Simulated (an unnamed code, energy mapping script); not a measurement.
# Spin model of EuO from collinear orders, part 2 of 3

Aim: the exchange couplings of EuO from the energies of a few collinear orders, and the ordering temperature that they give.

PBEsol with U = 1.5 eV on Eu f, ortho-atomic projectors; plane waves, U on orthogonalised atomic orbitals unless named otherwise, collinear spin, no spin–orbit coupling.

So far. Step 4 (Run 1 (parallel; cell A, 4 atoms)): The run ends ferromagnetic.

## 5. Compensated +− start in cell A (4 atoms)

This order reverses 6 of the 12 neighbours at 3.64 Å, 6 of the 6 neighbours at 5.14 Å and 12 of the 24 neighbours at 6.30 Å, counted for an average magnetic atom.

input.yaml reads:

```yaml
crystal:
  lattice:
    - [0.0, -2.57195, -2.57195]
    - [-2.57195, 0.0, -2.57195]
    - [2.57195, 2.57195, -5.1439]
  atoms:
    - { symbol: Eu, position: [0.5, 0.5, 0.5], spin: 7.0 }
    - { symbol: Eu, position: [0.0, 0.0, 0.0], spin: -7.0 }
    - { symbol: O, position: [0.75, 0.75, 0.75] }
    - { symbol: O, position: [0.25, 0.25, 0.25] }
magnetization:
  spin_polarized: true
kpoints:
  mp_grid: { grid: [13, 13, 13] }
hamiltonian:
  xc: pbesol
  hubbard:
    sites:
      - { species: Eu, l: f, u_eff: 1.5 }
      - { site: 0, l: f, u_eff: 1.5, starting_ns: [{ spin: up, occupation_matrix: eu1_major }, { spin: down, occupation_matrix: eu1_minor }] }
      - { site: 1, l: f, u_eff: 1.5, starting_ns: [{ spin: up, occupation_matrix: eu1_minor }, { spin: down, occupation_matrix: eu1_major }] }
    projectors: ortho-atomic
    occupation_matrices:
      eu1_major:
        matrix:
          - [0.961, 0.0, 0.0, 0.0, 0.0, 0.0, 0.0]
          - [0.0, 0.975, 0.0, 0.0, 0.0, 0.011, 0.0]
          - [0.0, 0.0, 0.975, 0.0, 0.0, 0.0, -0.011]
          - [0.0, 0.0, 0.0, 0.984, 0.0, 0.0, 0.0]
          - [0.0, 0.0, 0.0, 0.0, 0.968, 0.0, 0.0]
          - [0.0, 0.011, 0.0, 0.0, 0.0, 0.97, 0.0]
          - [0.0, 0.0, -0.011, 0.0, 0.0, 0.0, 0.97]
      eu1_minor:
        matrix:
          - [0.007, 0.0, 0.0, 0.0, 0.0, 0.0, 0.0]
          - [0.0, 0.004, 0.0, 0.0, 0.0, -0.002, 0.0]
          - [0.0, 0.0, 0.004, 0.0, 0.0, 0.0, 0.002]
          - [0.0, 0.0, 0.0, 0.002, 0.0, 0.0, 0.0]
          - [0.0, 0.0, 0.0, 0.0, 0.001, 0.0, 0.0]
          - [0.0, -0.002, 0.0, 0.0, 0.0, 0.005, 0.0]
          - [0.0, 0.0, 0.002, 0.0, 0.0, 0.0, 0.005]
scf:
  occupations: { method: fermi_dirac, width: 0.05 }
output:
  eigenvalues: true
  write_density: true
  write_potential: true
  elf: true
  volumetric_format: npy
```

Launch:

```console
$ dft run input.yaml --threads 4 --pin off --max-ram 8192MiB --backend cpu --events-out ev --progress --plain --runs-dir out
```

Numbers of over 12 decimals in the logs are rounded to 6 here.

Log:

```text
[...]
Crystal: 4 atoms, lattice volume = 68.053 Å³
Basis set: ecut = 420 eV, 1297 PW (Γ)
Bands: 36, of which v1, the nominal top of the filled ones, is band 23 counted from 1 (22 counted from 0)
Symmetry: 4 space group operations
k-points: 595 of 2197
[...]
Starting moments: Σ|m| = 14 μB on 2 of 4 sites
[...]
the translation (0.5, 0.5, 0.5) carries every atom to within crystal.symmetry.tolerance of an atom of its element with the starting moment reversed, but both spin channels are solved: the dense FFT box has an odd point count along it
SCF iter   1: F=—  HF=-18454.484458 eV  |F-HF|=—  |Δ(HF+E_count)|=         —  Δρ=3.11e-1 (↑3.11e-1 ↓3.11e-1)  dr2=1.21e1  dr2_m=5.76e1  M=0.000 μB ∫|m|=14.143 μB  β_m=1.00  ethr=3.10e-3  ⟨swp⟩=5.0  Hψ=140560  notcnv=0  defer=761
[...]
spin=Collinear: Resta preconditioning applied to the charge; magnetization (m = ρ↑ − ρ↓) channel mixes plain (no charge-response kernel on spin).
SCF iter   2: F=—  HF=-18439.545092 eV  |F-HF|=—  |Δ(HF+E_count)|=    1.49e1  Δρ=3.98e-2 (↑3.98e-2 ↓3.95e-2)  dr2=2.14e0  dr2_m=6.08e-1  M=-0.000 μB ∫|m|=13.929 μB  β_m=1.00  ethr=3.10e-3  ⟨swp⟩=3.1  Hψ=119955  notcnv=0  defer=8518
[...]
SCF iter  20: F=-18456.471303 eV  HF=-18456.471303 eV  |F-HF|=4.54e-9  |Δ(HF+E_count)|=   1.71e-9  Δρ=2.02e-6 (↑2.02e-6 ↓1.88e-6)  dr2=6.23e-9  dr2_m=7.63e-10  M=0.000 μB ∫|m|=13.800 μB  ethr=1.38e-10  ⟨swp⟩=1.2  Hψ=88106  notcnv=0
SCF 1 converged in 20 iterations: F = -18456.471303 eV  dr2 = 6.23e-9
[...]
SCF converged after 20 iterations
[...]
Magnetization: 0.0000 μB (23.0000 up, 23.0000 down)
Absolute magnetization: 13.8001 μB (∫|ρ↑−ρ↓|, with the PAW one-centre terms)
[...]
Per-site moments (μB) at R_I (Å): [(6.615831, 1.060929), (-6.615813, 1.060929), (-3.1948595268290623e-6, 1.060929), (-3.1948595271327393e-6, 1.060929)]
Free energy (F): -18456.471303 eV
[...]
Internal energy: -18456.450490 eV  (E = F + TS)
E sigma→0 (E₀):  -18456.460896 eV
Entropy (-TS):   -0.020814 eV (-5.203 meV/atom)
Fermi energy:    13.590921 eV
[...]
--- Specified on-site occupations, and those of the state reported ---
  electrons in the specified blocks: 13.6620 specified, 13.6720 found
[...]
--- Band table (eV; the first three rows and the last of 1190) ---
  k-point 0 ↑: bands = [... 19 lower, 13.3226, 13.4123, 13.5089, 13.5089, 13.9135, 15.8835, 15.9952, 15.9952, ... 9 higher]
  k-point 1 ↑: bands = [... 19 lower, 13.3226, 13.4049, 13.5052, 13.5052, 13.9977, 15.8572, 16.0230, 16.0230, ... 9 higher]
  k-point 2 ↑: bands = [... 19 lower, 13.3225, 13.3915, 13.4952, 13.4952, 14.2304, 15.7876, 16.1044, 16.1044, ... 9 higher]
  k-point 594 ↓: bands = [... 19 lower, 13.2020, 13.2209, 13.3219, 13.3807, 14.6119, 15.6046, 17.2199, 17.6752, ... 9 higher]
Occupation matrices written to <dir>
```

Run time: 83 s. Hardware: 4 threads of Arm Neoverse V2, shared host; peak memory 2.5 GiB; 5.4 min of CPU time.

Spin moment in the sphere by atom:

| atom | spin moment in the sphere (μB) |
| --- | --- |
| Eu1 | 6.62 |
| Eu2 | -6.62 |
| O3 | 0.00 |
| O4 | 0.00 |

The run ends antiferromagnetic, 49.41 meV a magnetic atom above the parallel order of its cell (energies taken at zero occupation width, not the printed F).

Spin density in the ac plane at fractional y = 0.000, with atoms of Eu within 0.2 Å of it.

Values in e/Å³, 24 rows by 14 columns, each cell a mean:
```
-12  -9  -3  -1   0   0   0   0   0   0   0   0  -2  -7
 -4  -4  -2   0   0   0   0   0   0   0   0   0  -1  -2
 -1  -1  -1   0   0   0   0   0   0   0   0   0   0   0
  0   0   0   0   0   0   0   0   0   0   0   0   0   0
  0   0   0   0   0   0   0   0   0   0   0   0   0   0
  0   0   0   0   0   0   0   0   0   0   0   0   0   0
  0   0   0   0   0   0   0   0   0   0   0   0   0   0
  0   0   0   0   0   0   0   0   0   0   0   0   0   0
  0   0   0   0   0   0   0   0   0   0   0   0   0   0
  0   0   0   0   0   0   0   0   0   0   0   0   0   0
  0   0   0   0   0   0   0   0   0   0   0   0   0   0
  0   0   0   0   0   0   0   0   0   0   0   0   0   0
  0   0   0   0   0   0   0   0   0   0   0   0   0   0
  0   0   0   0   0   0   0   0   0   0   0   0   0   0
  0   0   0   0   0   0   0   0   0   0   0   0   0   0
  0   0   0   0   0   0   0   0   0   0   0   0   0   0
  0   0   0   0   0   0   0   0   0   0   0   0   0   0
  0   0   0   0   0   0   0   0   0   0   0   0   0   0
  0   0   0   0   0   0   0   0   0   0   0   0   0   0
  0   0   0   0   0   0   0   0   0   0   0   0   0   0
  0   0   0   0   0   0   0   0   0   0   0   0   0   0
 -3  -1   0   0   0   0   0   0   0   0   0  -1  -2  -3
 -9  -5  -1   0   0   0   0   0   0   0   0  -1  -4  -9
-16  -9  -3   0   0   0   0   0   0   0   0  -1  -5 -12
```
Columns run along a (3.6 Å), rows up along c (6.3 Å). Atoms in or near the plane, at fractional coordinates: Eu at (0.00, 0.00).

ELF in the ac plane at fractional y = 0.000, with atoms of Eu within 0.2 Å of it. It is the smooth field of the valence electrons, not physical close to the nuclei.

Ten even steps from '_' (0.04) to '@' (0.78), each cell a mean:
```
..==@@@@**..______..==@@@@**
%%%%@@@@++..__....__::**@@@@
@@@@@@##==__..----..__::**@@
**##**==..__--**##**--....==
::::::..__..++%%@@%%##--..__
__________::**%%@@@@@@**--__
________..--**%%@@@@@@%%++::
..________::==**%%%%%%##++--
..________..::==++++++++--::
______________....::::::....
____________________________
____________________________
____________________________
__............______________
..::--======--::..__________
..--++##%%%%##++--..________
..--**%%@@@@@@##++::________
__..++%%@@@@@@%%++::________
..__..++%%@@@@%%==..__..::::
++::..::==####**::__..==****
@@##--....--++--....--##@@@@
@@@@%%==..__....__::**@@@@@@
==%%@@##--________::##@@%%==
__==@@@@++..______::##@@%%..
```
Columns run along a (3.6 Å), rows up along c (6.3 Å). Atoms in or near the plane, at fractional coordinates: Eu at (0.00, 0.00).

## 6. Run 3 (parallel; cell B, 4 atoms)

The parallel order again, as the reference for this cell.

This run holds the same structure in another cell (c 6.300 → 5.144 Å, α 73.2 → 90.0°, β 73.2 → 90.0°, γ 60.0 → 90.0°).

input.yaml: that of step 5 with these lines changed.

```diff
@@ -3,9 +3,9 @@
     - [0.0, -2.57195, -2.57195]
-    - [-2.57195, 0.0, -2.57195]
-    - [2.57195, 2.57195, -5.1439]
+    - [0.0, 2.57195, -2.57195]
+    - [5.1439, 0.0, 0.0]
   atoms:
     - { symbol: Eu, position: [0.5, 0.5, 0.5], spin: 7.0 }
-    - { symbol: Eu, position: [0.0, 0.0, 0.0], spin: -7.0 }
-    - { symbol: O, position: [0.75, 0.75, 0.75] }
-    - { symbol: O, position: [0.25, 0.25, 0.25] }
+    - { symbol: Eu, position: [0.0, 0.0, 0.0], spin: 7.0 }
+    - { symbol: O, position: [0.5, 0.5, 0.0] }
+    - { symbol: O, position: [0.0, 0.0, 0.5] }
 magnetization:
@@ -13,3 +13,3 @@
 kpoints:
-  mp_grid: { grid: [13, 13, 13] }
+  mp_grid: { grid: [11, 11, 8] }
 hamiltonian:
@@ -20,3 +20,3 @@
       - { site: 0, l: f, u_eff: 1.5, starting_ns: [{ spin: up, occupation_matrix: eu1_major }, { spin: down, occupation_matrix: eu1_minor }] }
-      - { site: 1, l: f, u_eff: 1.5, starting_ns: [{ spin: up, occupation_matrix: eu1_minor }, { spin: down, occupation_matrix: eu1_major }] }
+      - { site: 1, l: f, u_eff: 1.5, starting_ns: [{ spin: up, occupation_matrix: eu1_major }, { spin: down, occupation_matrix: eu1_minor }] }
     projectors: ortho-atomic
@@ -45,5 +45 @@
   eigenvalues: true
-  write_density: true
-  write_potential: true
-  elf: true
-  volumetric_format: npy
```

Log:

```text
[...]
Crystal: 4 atoms, lattice volume = 68.053 Å³
Basis set: ecut = 420 eV, 1297 PW (Γ)
Bands: 36, of which v1, the nominal top of the filled ones, is band 23 counted from 1 (22 counted from 0)
Symmetry: 16 space group operations
k-points: 180 of 968
[...]
Starting moments: Σ|m| = 14 μB on 2 of 4 sites
[...]
k-point 1 ↑: bands = [... 19 lower, 13.1367, 13.1490, 13.1490, 13.2563, 13.2563, 13.2619, 13.2719, 13.5219, ... 9 higher]
  k-point 2 ↑: bands = [... 19 lower, 13.1424, 13.1424, 13.1492, 13.2164, 13.2164, 13.2330, 13.4035, 13.4521, ... 9 higher]
  k-point 179 ↓: bands = [... 19 lower, 16.3470, 19.0965, 19.0965, 19.0992, 19.0992, 19.1759, 19.1759, 19.2374, ... 9 higher]
Occupation matrices written to <dir>
[key lines of the parts left out:]
SCF converged after 17 iterations
Magnetization: 13.9895 μB (29.9947 up, 16.0053 down)
Free energy (F): -18456.566088 eV
Fermi energy:    13.652485 eV
```

The job ended after 26 s (4 threads; peak memory 0.96 GiB; 95 s of CPU time).

The run ends ferromagnetic. For each magnetic atom its energy differs from the parallel run of the first cell by -0.02 meV, an error that one common reference would have brought in.

## 7. Order 4: compensated +−, cell B of 4 atoms

This order reverses 8 of the 12 neighbours at 3.64 Å, 0 of the 6 neighbours at 5.14 Å and 16 of the 24 neighbours at 6.30 Å, counted for an average magnetic atom.

input.yaml: that of step 6 with these lines changed.

```diff
@@ -7,3 +7,3 @@
     - { symbol: Eu, position: [0.5, 0.5, 0.5], spin: 7.0 }
-    - { symbol: Eu, position: [0.0, 0.0, 0.0], spin: 7.0 }
+    - { symbol: Eu, position: [0.0, 0.0, 0.0], spin: -7.0 }
     - { symbol: O, position: [0.5, 0.5, 0.0] }
@@ -20,3 +20,3 @@
       - { site: 0, l: f, u_eff: 1.5, starting_ns: [{ spin: up, occupation_matrix: eu1_major }, { spin: down, occupation_matrix: eu1_minor }] }
-      - { site: 1, l: f, u_eff: 1.5, starting_ns: [{ spin: up, occupation_matrix: eu1_major }, { spin: down, occupation_matrix: eu1_minor }] }
+      - { site: 1, l: f, u_eff: 1.5, starting_ns: [{ spin: up, occupation_matrix: eu1_minor }, { spin: down, occupation_matrix: eu1_major }] }
     projectors: ortho-atomic
```

Log:

```text
[...]
Crystal: 4 atoms, lattice volume = 68.053 Å³
Basis set: ecut = 420 eV, 1297 PW (Γ)
Bands: 36, of which v1, the nominal top of the filled ones, is band 23 counted from 1 (22 counted from 0)
Symmetry: 8 space group operations
k-points: 180 of 968
[...]
Starting moments: Σ|m| = 14 μB on 2 of 4 sites
[...]
k-point 1 ↑: bands = [... 19 lower, 13.2640, 13.2640, 13.3955, 13.5768, 13.5768, 14.1641, 15.9402, 16.2016, ... 9 higher]
  k-point 2 ↑: bands = [... 19 lower, 13.2330, 13.3441, 13.3504, 13.5670, 13.5670, 14.7038, 15.5067, 16.6878, ... 9 higher]
  k-point 179 ↓: bands = [... 19 lower, 13.1741, 13.2659, 13.2679, 13.3020, 15.5443, 15.5901, 16.4709, 16.4971, ... 9 higher]
Occupation matrices written to <dir>
[key lines of the parts left out:]
SCF converged after 21 iterations
Magnetization: 0.0000 μB (23.0000 up, 23.0000 down)
Free energy (F): -18456.478253 eV
Fermi energy:    13.586925 eV
```

Run time: 29 s. Hardware: 4 threads; peak memory 1 GiB; 1.9 min of CPU time.

The run ends antiferromagnetic, 45.04 meV a magnetic atom above the parallel order of its cell (energies taken at zero occupation width, not the printed F).

## 8. Run 5 (parallel; cell C, 6 atoms)

The parallel order again, as the reference for this cell.

input.yaml: that of step 7 with these lines changed.

```diff
@@ -2,10 +2,12 @@
   lattice:
-    - [0.0, -2.57195, -2.57195]
+    - [0.0, 2.57195, 2.57195]
     - [0.0, 2.57195, -2.57195]
-    - [5.1439, 0.0, 0.0]
+    - [-7.71585, -2.57195, 0.0]
   atoms:
-    - { symbol: Eu, position: [0.5, 0.5, 0.5], spin: 7.0 }
-    - { symbol: Eu, position: [0.0, 0.0, 0.0], spin: -7.0 }
+    - { symbol: Eu, position: [0.0, 0.0, 0.0], spin: 7.0 }
+    - { symbol: Eu, position: [0.333333333, 0.333333333, 0.666666667], spin: 7.0 }
+    - { symbol: Eu, position: [0.666666667, 0.666666667, 0.333333333], spin: 7.0 }
+    - { symbol: O, position: [0.833333333, 0.833333333, 0.666666667] }
+    - { symbol: O, position: [0.166666667, 0.166666667, 0.333333333] }
     - { symbol: O, position: [0.5, 0.5, 0.0] }
-    - { symbol: O, position: [0.0, 0.0, 0.5] }
 magnetization:
@@ -13,3 +15,3 @@
 kpoints:
-  mp_grid: { grid: [11, 11, 8] }
+  mp_grid: { grid: [11, 11, 11] }
 hamiltonian:
@@ -20,3 +22,4 @@
       - { site: 0, l: f, u_eff: 1.5, starting_ns: [{ spin: up, occupation_matrix: eu1_major }, { spin: down, occupation_matrix: eu1_minor }] }
-      - { site: 1, l: f, u_eff: 1.5, starting_ns: [{ spin: up, occupation_matrix: eu1_minor }, { spin: down, occupation_matrix: eu1_major }] }
+      - { site: 1, l: f, u_eff: 1.5, starting_ns: [{ spin: up, occupation_matrix: eu1_major }, { spin: down, occupation_matrix: eu1_minor }] }
+      - { site: 2, l: f, u_eff: 1.5, starting_ns: [{ spin: up, occupation_matrix: eu1_major }, { spin: down, occupation_matrix: eu1_minor }] }
     projectors: ortho-atomic
```

Log:

```text
[...]
Crystal: 6 atoms, lattice volume = 102.080 Å³
Basis set: ecut = 420 eV, 1973 PW (Γ)
Bands: 54, of which v1, the nominal top of the filled ones, is band 35 counted from 1 (34 counted from 0)
Symmetry: 24 space group operations
k-points: 216 of 1331
[...]
Starting moments: Σ|m| = 21 μB on 3 of 6 sites
[...]
k-point 1 ↑: bands = [... 31 lower, 13.1413, 13.1413, 13.1542, 13.1959, 13.2687, 13.2687, 13.2701, 13.4398, ... 15 higher]
  k-point 2 ↑: bands = [... 31 lower, 13.1435, 13.1443, 13.1443, 13.2270, 13.2572, 13.2572, 13.2625, 13.3518, ... 15 higher]
  k-point 215 ↓: bands = [... 31 lower, 18.9259, 19.0158, 19.0741, 19.1018, 19.1333, 19.1377, 19.1535, 19.2012, ... 15 higher]
Occupation matrices written to <dir>
[key lines of the parts left out:]
SCF converged after 17 iterations
Magnetization: 20.9847 μB (44.9924 up, 24.0076 down)
Free energy (F): -27684.849406 eV
Fermi energy:    13.651843 eV
```

Run time: 67 s. Hardware: 4 threads; peak memory 2 GiB.

The run ends ferromagnetic. For each magnetic atom its energy differs from the parallel run of the first cell by -0.11 meV, an error that one common reference would have brought in.

## 9. Order 6: uncompensated ++−, cell C of 6 atoms

This order reverses 5.33 of the 12 neighbours at 3.64 Å, 1.33 of the 6 neighbours at 5.14 Å and 16 of the 24 neighbours at 6.30 Å, counted for an average magnetic atom.

input.yaml: that of step 8 with these lines changed.

```diff
@@ -8,3 +8,3 @@
     - { symbol: Eu, position: [0.333333333, 0.333333333, 0.666666667], spin: 7.0 }
-    - { symbol: Eu, position: [0.666666667, 0.666666667, 0.333333333], spin: 7.0 }
+    - { symbol: Eu, position: [0.666666667, 0.666666667, 0.333333333], spin: -7.0 }
     - { symbol: O, position: [0.833333333, 0.833333333, 0.666666667] }
@@ -23,3 +23,3 @@
       - { site: 1, l: f, u_eff: 1.5, starting_ns: [{ spin: up, occupation_matrix: eu1_major }, { spin: down, occupation_matrix: eu1_minor }] }
-      - { site: 2, l: f, u_eff: 1.5, starting_ns: [{ spin: up, occupation_matrix: eu1_major }, { spin: down, occupation_matrix: eu1_minor }] }
+      - { site: 2, l: f, u_eff: 1.5, starting_ns: [{ spin: up, occupation_matrix: eu1_minor }, { spin: down, occupation_matrix: eu1_major }] }
     projectors: ortho-atomic
```

Log:

```text
[...]
Crystal: 6 atoms, lattice volume = 102.080 Å³
Basis set: ecut = 420 eV, 1973 PW (Γ)
Bands: 54, of which v1, the nominal top of the filled ones, is band 35 counted from 1 (34 counted from 0)
Symmetry: 8 space group operations
k-points: 216 of 1331
[...]
Starting moments: Σ|m| = 21 μB on 3 of 6 sites
[...]
k-point 1 ↑: bands = [... 31 lower, 13.2498, 13.2498, 13.2717, 13.4900, 13.5278, 13.5278, 13.5943, 13.5943, ... 15 higher]
  k-point 2 ↑: bands = [... 31 lower, 13.2156, 13.2412, 13.2412, 13.4582, 13.5284, 13.5284, 13.5877, 13.5877, ... 15 higher]
  k-point 215 ↓: bands = [... 31 lower, 13.4887, 14.3242, 15.1611, 17.2418, 17.8165, 17.9837, 18.5235, 18.8956, ... 15 higher]
Occupation matrices written to <dir>
[key lines of the parts left out:]
SCF converged after 19 iterations
Magnetization: 6.9852 μB (37.9926 up, 31.0074 down)
Free energy (F): -27684.753614 eV
Fermi energy:    13.595079 eV
```

Elapsed: 63 s, on 4 threads; peak memory 2 GiB; 4 min of CPU time.

The run ends ferrimagnetic, 32.91 meV a magnetic atom above the parallel order of its cell (energies taken at zero occupation width, not the printed F).

## 10. Order 7: parallel, cell D of 6 atoms

The parallel order again, as the reference for this cell.

This run holds the same structure in another cell (b 3.637 → 5.144 Å, c 8.133 → 6.300 Å, α 102.9 → 114.1°, β 102.9 → 106.8°).

input.yaml: that of step 9 with these lines changed.

```diff
@@ -2,12 +2,12 @@
   lattice:
-    - [0.0, 2.57195, 2.57195]
-    - [0.0, 2.57195, -2.57195]
-    - [-7.71585, -2.57195, 0.0]
+    - [0.0, -2.57195, -2.57195]
+    - [-5.1439, 0.0, 0.0]
+    - [2.57195, 5.1439, -2.57195]
   atoms:
+    - { symbol: Eu, position: [0.666666667, 0.666666667, 0.333333333], spin: 7.0 }
+    - { symbol: Eu, position: [0.333333333, 0.333333333, 0.666666667], spin: 7.0 }
     - { symbol: Eu, position: [0.0, 0.0, 0.0], spin: 7.0 }
-    - { symbol: Eu, position: [0.333333333, 0.333333333, 0.666666667], spin: 7.0 }
-    - { symbol: Eu, position: [0.666666667, 0.666666667, 0.333333333], spin: -7.0 }
-    - { symbol: O, position: [0.833333333, 0.833333333, 0.666666667] }
-    - { symbol: O, position: [0.166666667, 0.166666667, 0.333333333] }
-    - { symbol: O, position: [0.5, 0.5, 0.0] }
+    - { symbol: O, position: [0.666666667, 0.166666667, 0.333333333] }
+    - { symbol: O, position: [0.333333333, 0.833333333, 0.666666667] }
+    - { symbol: O, position: [0.0, 0.5, 0.0] }
 magnetization:
@@ -23,3 +23,3 @@
       - { site: 1, l: f, u_eff: 1.5, starting_ns: [{ spin: up, occupation_matrix: eu1_major }, { spin: down, occupation_matrix: eu1_minor }] }
-      - { site: 2, l: f, u_eff: 1.5, starting_ns: [{ spin: up, occupation_matrix: eu1_minor }, { spin: down, occupation_matrix: eu1_major }] }
+      - { site: 2, l: f, u_eff: 1.5, starting_ns: [{ spin: up, occupation_matrix: eu1_major }, { spin: down, occupation_matrix: eu1_minor }] }
     projectors: ortho-atomic
```

Log:

```text
[...]
Crystal: 6 atoms, lattice volume = 102.080 Å³
Basis set: ecut = 420 eV, 2005 PW (Γ)
Bands: 54, of which v1, the nominal top of the filled ones, is band 35 counted from 1 (34 counted from 0)
Symmetry: 12 space group operations
k-points: 366 of 1331
[...]
Starting moments: Σ|m| = 21 μB on 3 of 6 sites
[...]
k-point 1 ↑: bands = [... 31 lower, 13.1628, 13.1824, 13.1909, 13.2149, 13.2456, 13.2608, 13.2647, 13.2712, ... 15 higher]
  k-point 2 ↑: bands = [... 31 lower, 13.1565, 13.1704, 13.2136, 13.2294, 13.2348, 13.2382, 13.2430, 13.2652, ... 15 higher]
  k-point 365 ↓: bands = [... 31 lower, 18.8713, 18.9419, 18.9818, 19.0591, 19.0951, 19.1995, 19.2404, 19.2620, ... 15 higher]
Occupation matrices written to <dir>
[key lines of the parts left out:]
SCF converged after 17 iterations
Magnetization: 20.9851 μB (44.9926 up, 24.0074 down)
Free energy (F): -27684.849399 eV
Fermi energy:    13.651864 eV
```

It took 2 min on 4 threads; peak memory 3.1 GiB; 7.4 min of CPU time.

The run ends ferromagnetic. For each magnetic atom its energy differs from the parallel run of the first cell by -0.09 meV, an error that one common reference would have brought in.

(Continued in part 3 of 3.)

[Logs and program files are shortened in this print: banners, set-up blocks, solver, clock and traceback lines can be left out without a mark of their own.]

[Logs are printed without paths, hosts, clocks, repeated set-up lines and the standing remarks that a program may print on its own settings, such as how far it seeks lower states.]

[Hosts, paths, dates, database ids (printed as entryN), source tags and the programs' standing remarks are cut or masked in the printed files.]

[Where a cell is said to come from a database of computed structures, the database is the Materials Project.]
